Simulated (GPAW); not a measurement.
**Cost against accuracy in the optics of GaAs**

How far do the settings move the optical read-outs of GaAs?

Method: DFT, PBE, plane-wave PAW (GPAW data sets), scalar-relativistic, RPA, optical limit, in GPAW 26.7.0.

### Step 1. Starting point

It takes space group F-43m (No. 216, cubic). Conventional cell: a = 5.654 Å, b = 5.654 Å, c = 5.654 Å, α = 90.00°, β = 90.00°, γ = 90.00°. As has 4 Ga at 2.45 Å nearest. Nearest to Ga lie 4 As at 2.45 Å. Farther neighbours are not listed.

### Step 2. Ground state

First the ground state: is it a metal or has it a gap?

This step: DFT, PBE, plane-wave PAW (GPAW data sets), scalar-relativistic, ground state (GPAW 26.7.0).

gs.py

```python
from ase import Atoms
from ase.dft.bandgap import bandgap
from gpaw import GPAW, PW, FermiDirac

atoms = Atoms(['As', 'Ga'],
              cell=[[0.000000000000, 2.826850000000, 2.826850000000],
                    [2.826850000000, 0.000000000000, 2.826850000000],
                    [2.826850000000, 2.826850000000, 0.000000000000]],
              scaled_positions=[[0.750000000000, 0.750000000000, 0.750000000000],
                                [0.000000000000, 0.000000000000, 0.000000000000]],
              pbc=[True, True, True])
atoms.calc = GPAW(mode=PW(500), xc='PBE', kpts={'size': (7, 7, 7), 'gamma': True},
                  occupations=FermiDirac(0.05), maxiter=150, txt='gs.txt')
print('energy (eV)', atoms.get_potential_energy())
print('Fermi level (eV)', atoms.calc.get_fermi_level())
print('valence electrons', atoms.calc.get_number_of_electrons())
print('gap (eV)', bandgap(atoms.calc, output=None)[0])
print('direct gap (eV)', bandgap(atoms.calc, direct=True, output=None)[0])
atoms.calc.write('gs.gpw')
```

Run with:

```sh
$ OMP_NUM_THREADS=1 python gs.py
```

Numbers of over 12 decimals in the logs are rounded to 6 here.

The log of the run:

```text
__  _  _
 | _ |_)|_||  |
 |__||  | ||/\| - 26.7.0

Versions:
  Python: 3.12.14
  ASE:    3.29.0
  Numpy:  2.5.5
  Scipy:  1.18.1
  Libxc:  7.0.0

Input parameters:
  mode=PW(ecut=500.0),
  kpts=MonkhorstPack(size=(7, 7, 7), gamma=True),
  maxiter=150,
  occupations=Occupations(name='fermi-dirac', width=0.05, fixmagmom=False),
  xc=XC(name='PBE')

Diagonalizing LCAO Hamiltonian
Converting LCAO to pw mode

[...]
|          1 |         4.924 |     1.997 |
|          2 |         4.924 |     1.997 |
[...]
|          6 |         8.695 |     0.000 |
|          7 |         8.695 |     0.000 |

Gap: 0.586 eV
Transition (v -> c):
  (s=0, k=0, n=3, [0.00, 0.00, 0.00]) -> (s=0, k=0, n=4, [0.00, 0.00, 0.00])
No difference between direct/indirect transitions

--- standard output ---
energy (eV) -8.223014
Fermi level (eV) 5.244616
valence electrons 8.0
gap (eV) 0.585943
direct gap (eV) 0.585943
[key lines of the parts left out:]
Converged in 8 steps
Free energy:      -8.223024
dipole moment: (-10.954578, -10.954578, -10.954578)  # |e|*Ang
```

It took 3.9 s on 1 thread of Arm Neoverse V2, shared host; peak memory 0.13 GiB.

Numbers from this step:

```
energy                 : -8.223 eV
Fermi energy           : 5.245 eV
gap on the k-mesh      : 0.5859 eV
direct gap on the mesh : 0.5859 eV
electrons              : 8
```

There is a gap, 0.59 eV on this mesh (points off the mesh can give less), so no carriers' term is needed.

### Step 3. Bands for the response

The response needs many more empty bands than the density does.

This step: DFT, PBE, plane-wave PAW (GPAW data sets), scalar-relativistic, bands at fixed density (GPAW 26.7.0).

nscf.py

```python
from ase.dft.bandgap import bandgap
from gpaw import GPAW, FermiDirac

calc = GPAW('gs.gpw').fixed_density(kpts={'size': (11, 11, 11), 'gamma': True}, nbands=34, convergence={'bands': 28},
                                    occupations=FermiDirac(0.001), txt='nscf.txt')
print('gap (eV)', bandgap(calc, output=None)[0])
print('direct gap (eV)', bandgap(calc, direct=True, output=None)[0])
print('top band over the Fermi level (eV)', min(calc.get_eigenvalues(kpt=k)[27] for k in range(len(calc.get_ibz_k_points()))) - calc.get_fermi_level())
calc.write('full.gpw', mode='all')
```

Run with:

```sh
$ OMP_NUM_THREADS=1 python nscf.py
```

The log of the run:

```text
Diagonalizing LCAO Hamiltonian
Converting LCAO to pw mode
convergence criteria:
- Maximum integral of absolute [eigenst]ate change: 4e-08 eV^2 / valence electron
maximum number of iterations: 150

SCF iterations
|iter     |      energy | eigst |  dens |
|iter:   1||             | +3.56 |       |
|iter:   2||             | +1.83 |       |
|iter:   3||             | -0.24 |       |
[...]
|iter:   7||             | -6.02 |       |
|iter:   8||             | -6.96 |       |
|iter:   9||             | -7.54c|       |
SCF steps: 9
  __  _  _
 | _ |_)|_||  |
 |__||  | ||/\| - 26.7.0

Versions:
  Python: 3.12.14
  ASE:    3.29.0
  Numpy:  2.5.5
  Scipy:  1.18.1
  Libxc:  7.0.0

Input parameters:
  mode=PW(ecut=500.0),
  convergence={'bands': 28},
  gpts=array([21, 21, 21]),
  kpts=MonkhorstPack(size=(11, 11, 11), gamma=True),
  maxiter=150,
  nbands=34,
  occupations=Occupations(name='fermi-dirac', width=0.001, fixmagmom=False),
  parallel={},
  xc=XC(name='PBE')

--- standard output ---
gap (eV) 0.585943
direct gap (eV) 0.585943
top band over the Fermi level (eV) 28.398305
```

It took 33 s on 1 thread; peak memory 0.18 GiB.

### Step 4. Dielectric function, RPA

Transitions between filled and empty bands, summed over the zone, give the optical response, so mesh, band count and broadening shape it.

The induced potential is part of this response.

This step: DFT, PBE, plane-wave PAW (GPAW data sets), scalar-relativistic, RPA, optical limit (GPAW 26.7.0).

df.py

```python
from gpaw.response.df import DielectricFunction

df = DielectricFunction('full.gpw', frequencies={'type': 'nonlinear', 'domega0': 0.03, 'omega2': 8},
                        ecut=60,
                        eta=0.15,
                        nbands=28,
                        txt='df.txt')
for direction in ['x']:
    df.get_dielectric_function(xc='RPA', direction=direction, filename=f'df_{direction}.csv')
```

Run with:

```sh
$ OMP_NUM_THREADS=1 python df.py
```

The log of the run:

```text
Using integrator: PointIntegrator
NonLinearFrequencyDescriptor(from 0.000 to 46.201 eV, 455 points)
Nonperiodic BCs:  [False False False]
Using integrator: PointIntegrator
NonLinearFrequencyDescriptor(from 0.000 to 46.201 eV, 455 points)
Nonperiodic BCs:  [False False False]

Calculating chi0 body with:
    Ground state adapter containing:
    Number of spins: 1
    Number of kpoints: 1331
    Number of irreducible kpoints: 56
    Number of completely occupied states: 4
    Number of partially occupied states: 4

    Linear response parametrization:
    q_c: [0.0, 0.0, 0.0]
[...]
Calculating chi0 optical extensions with:
    Ground state adapter containing:
    Number of spins: 1
    Number of kpoints: 1331
    Number of irreducible kpoints: 56
    Number of completely occupied states: 4
    Number of partially occupied states: 4

    Linear response parametrization:
    Number of frequency points: 455
    Planewave cutoff: 60.0
    Number of bands: 28
    Number of planewaves: 59
    Broadening (eta): 0.15
Integrating chi0 head and wings.

Symmetries of q_c:
    Direct symmetries (Uq -> q): 24
    Indirect symmetries (TUq -> q): 24
In total 48 allowed symmetries.

56 groups of equivalent kpoints. 95.792637% reduction.

Integral kind: spectral function wings
```

The job ended after 4.7 s (1 thread; peak memory 0.27 GiB).

Numbers from this step:

```
electronic dielectric constant ε∞, mean over x, y and z (by symmetry where fewer were run) : 15.79
centre of weight of the strongest loss peak in the window                                  : 16.53 eV
```

The Im ε, E ∥ x has structure finer than the step of the table below, so its rows give means over 0.5 eV, whole bins alone (the curve runs from 0 to 21.9 eV). Peaks (eV: height): 0.59: 7.72, 2.17: 15.5, 4.20: 23.8, 5.03: 16.9.

Sum at mesh points, not converged in k; values under the direct gap are tails of Lorentzian lines. Im ε, E ∥ x against photon energy; means over each step:

```csv
photon energy (eV),"Im ε, E ∥ x"
0.5,4.60
1.0,1.82
1.5,3.81
2.0,9.18
2.5,9.26
3.0,10.2
3.5,9.85
4.0,18.7
4.5,12.7
5.0,14.6
5.5,8.77
6.0,6.35
6.5,5.13
7.0,4.94
7.5,3.01
8.0,2.56
8.5,2.03
9.0,1.99
9.5,1.94
10.0,1.36
10.5,1.20
11.0,1.12
11.5,0.887
12.0,0.731
12.5,0.623
13.0,0.527
13.5,0.464
14.0,0.448
14.5,0.399
15.0,0.357
15.5,0.337
16.0,0.366
16.5,0.283
17.0,0.279
17.5,0.268
18.0,0.262
18.5,0.240
19.0,0.177
19.5,0.185
20.0,0.167
20.5,0.151
21.0,0.150
21.5,0.135
```

### Step 5. ALDA kernel

The adiabatic LDA kernel adds short-range exchange and correlation to the response; in crystals it binds no excitons.

This step: DFT, PBE, plane-wave PAW (GPAW data sets), scalar-relativistic, linear-response TDDFT with the ALDA kernel, optical limit (GPAW 26.7.0).

Changes to df.py since step 4:

```diff
@@ -8,2 +8,2 @@
 for direction in ['x']:
-    df.get_dielectric_function(xc='RPA', direction=direction, filename=f'df_{direction}.csv')
+    df.get_dielectric_function(xc='ALDA', direction=direction, filename=f'df_{direction}.csv')
```

Run with:

```sh
$ OMP_NUM_THREADS=1 python df.py
```

The log of the run:

```text
Using integrator: PointIntegrator
NonLinearFrequencyDescriptor(from 0.000 to 46.201 eV, 455 points)
Nonperiodic BCs:  [False False False]
Using integrator: PointIntegrator
NonLinearFrequencyDescriptor(from 0.000 to 46.201 eV, 455 points)
Nonperiodic BCs:  [False False False]

Calculating chi0 body with:
    Ground state adapter containing:
    Number of spins: 1
    Number of kpoints: 1331
    Number of irreducible kpoints: 56
    Number of completely occupied states: 4
    Number of partially occupied states: 4

    Linear response parametrization:
    q_c: [0.0, 0.0, 0.0]
[...]
Calculating chi0 optical extensions with:
    Ground state adapter containing:
    Number of spins: 1
    Number of kpoints: 1331
    Number of irreducible kpoints: 56
    Number of completely occupied states: 4
    Number of partially occupied states: 4

    Linear response parametrization:
    Number of frequency points: 455
    Planewave cutoff: 60.0
    Number of bands: 28
    Number of planewaves: 59
    Broadening (eta): 0.15
Integrating chi0 head and wings.

Symmetries of q_c:
    Direct symmetries (Uq -> q): 24
    Indirect symmetries (TUq -> q): 24
In total 48 allowed symmetries.

56 groups of equivalent kpoints. 95.792637% reduction.

Integral kind: spectral function wings
```

Run time: 6.2 s. Hardware: 1 thread; peak memory 0.53 GiB.

Read-outs, printed or worked out from the files:

| Property | Result |
| --- | --- |
| electronic dielectric constant ε∞, mean over x, y and z (by symmetry where fewer were run) | 16.52 |
| centre of weight of the strongest loss peak in the window | 16.73 eV |

The Im ε has structure finer than the step of the table below, so its rows give means over 0.5 eV, whole bins alone (the curve runs from 0 to 21.9 eV). Peaks (eV: height): base run 0.59: 7.72, 2.17: 15.5, 4.20: 23.8, 5.03: 16.9; ALDA kernel 0.59: 7.86, 2.17: 16.6, 4.16: 25.5, 4.98: 17.5.

The runs together. The Im ε by photon energy; means over each step:

```csv
photon energy (eV),base run,ALDA kernel
0.5,4.60,4.69
1.0,1.82,1.89
1.5,3.81,4.06
2.0,9.18,9.89
2.5,9.26,9.96
3.0,10.2,11.2
3.5,9.85,11.1
4.0,18.7,20.8
4.5,12.7,13.2
5.0,14.6,15.1
5.5,8.77,8.54
6.0,6.35,6.22
6.5,5.13,5.18
7.0,4.94,4.79
7.5,3.01,2.86
8.0,2.56,2.48
8.5,2.03,2.01
9.0,1.99,1.97
9.5,1.94,1.88
10.0,1.36,1.31
10.5,1.20,1.18
11.0,1.12,1.07
11.5,0.887,0.836
12.0,0.731,0.683
12.5,0.623,0.587
13.0,0.527,0.509
13.5,0.464,0.450
14.0,0.448,0.438
14.5,0.399,0.392
15.0,0.357,0.347
15.5,0.337,0.336
16.0,0.366,0.351
16.5,0.283,0.275
17.0,0.279,0.268
17.5,0.268,0.254
18.0,0.262,0.241
18.5,0.240,0.214
19.0,0.177,0.160
19.5,0.185,0.171
20.0,0.167,0.151
20.5,0.151,0.138
21.0,0.150,0.139
21.5,0.135,0.125
```

ε∞ goes from 15.8 to 16.5 and the centre of weight of the strongest loss peak goes from 16.5 to 16.7 eV, at about the same cost with the bands' step included (this step alone took 6.2 s, against 4.7 s).

### Step 6. Outcome

| Property | Result |
| --- | --- |
| electronic dielectric constant ε∞, mean over x, y and z (by symmetry where fewer were run) (RPA) | 15.8 |
| centre of weight of the strongest loss peak in the window, first axis | 16.5 eV |

In words: ε∞ moves in “ALDA kernel” (+5 %). On the mesh the gap is 0.59 eV and the least direct gap 0.59 eV. In the base spectrum excitons and phonon-assisted transitions are missing; PBE gaps are as a rule too small, which pulls the onset down and ε∞ up. In the base run the sum runs over mesh points 0.17 Å⁻¹ apart with no interpolation, so peaks are partly noise of the mesh; over so small a direct gap single mesh points weigh heavily, so ε∞, n and their changes from run to run can be far off. Besides steps told in other documents, this task had 1 run with a known fault of program or setting; those not told in a step above aren't shown.

[Machine, clock and banner lines and Python warnings are left out of the logs.]

[Logs are printed without paths, hosts, clocks, repeated set-up lines and the standing remarks that a program may print on its own settings, such as how far it seeks lower states.]

[Hosts, paths, dates, database ids (printed as entryN), source tags and the programs' standing remarks are cut or masked in the printed files.]
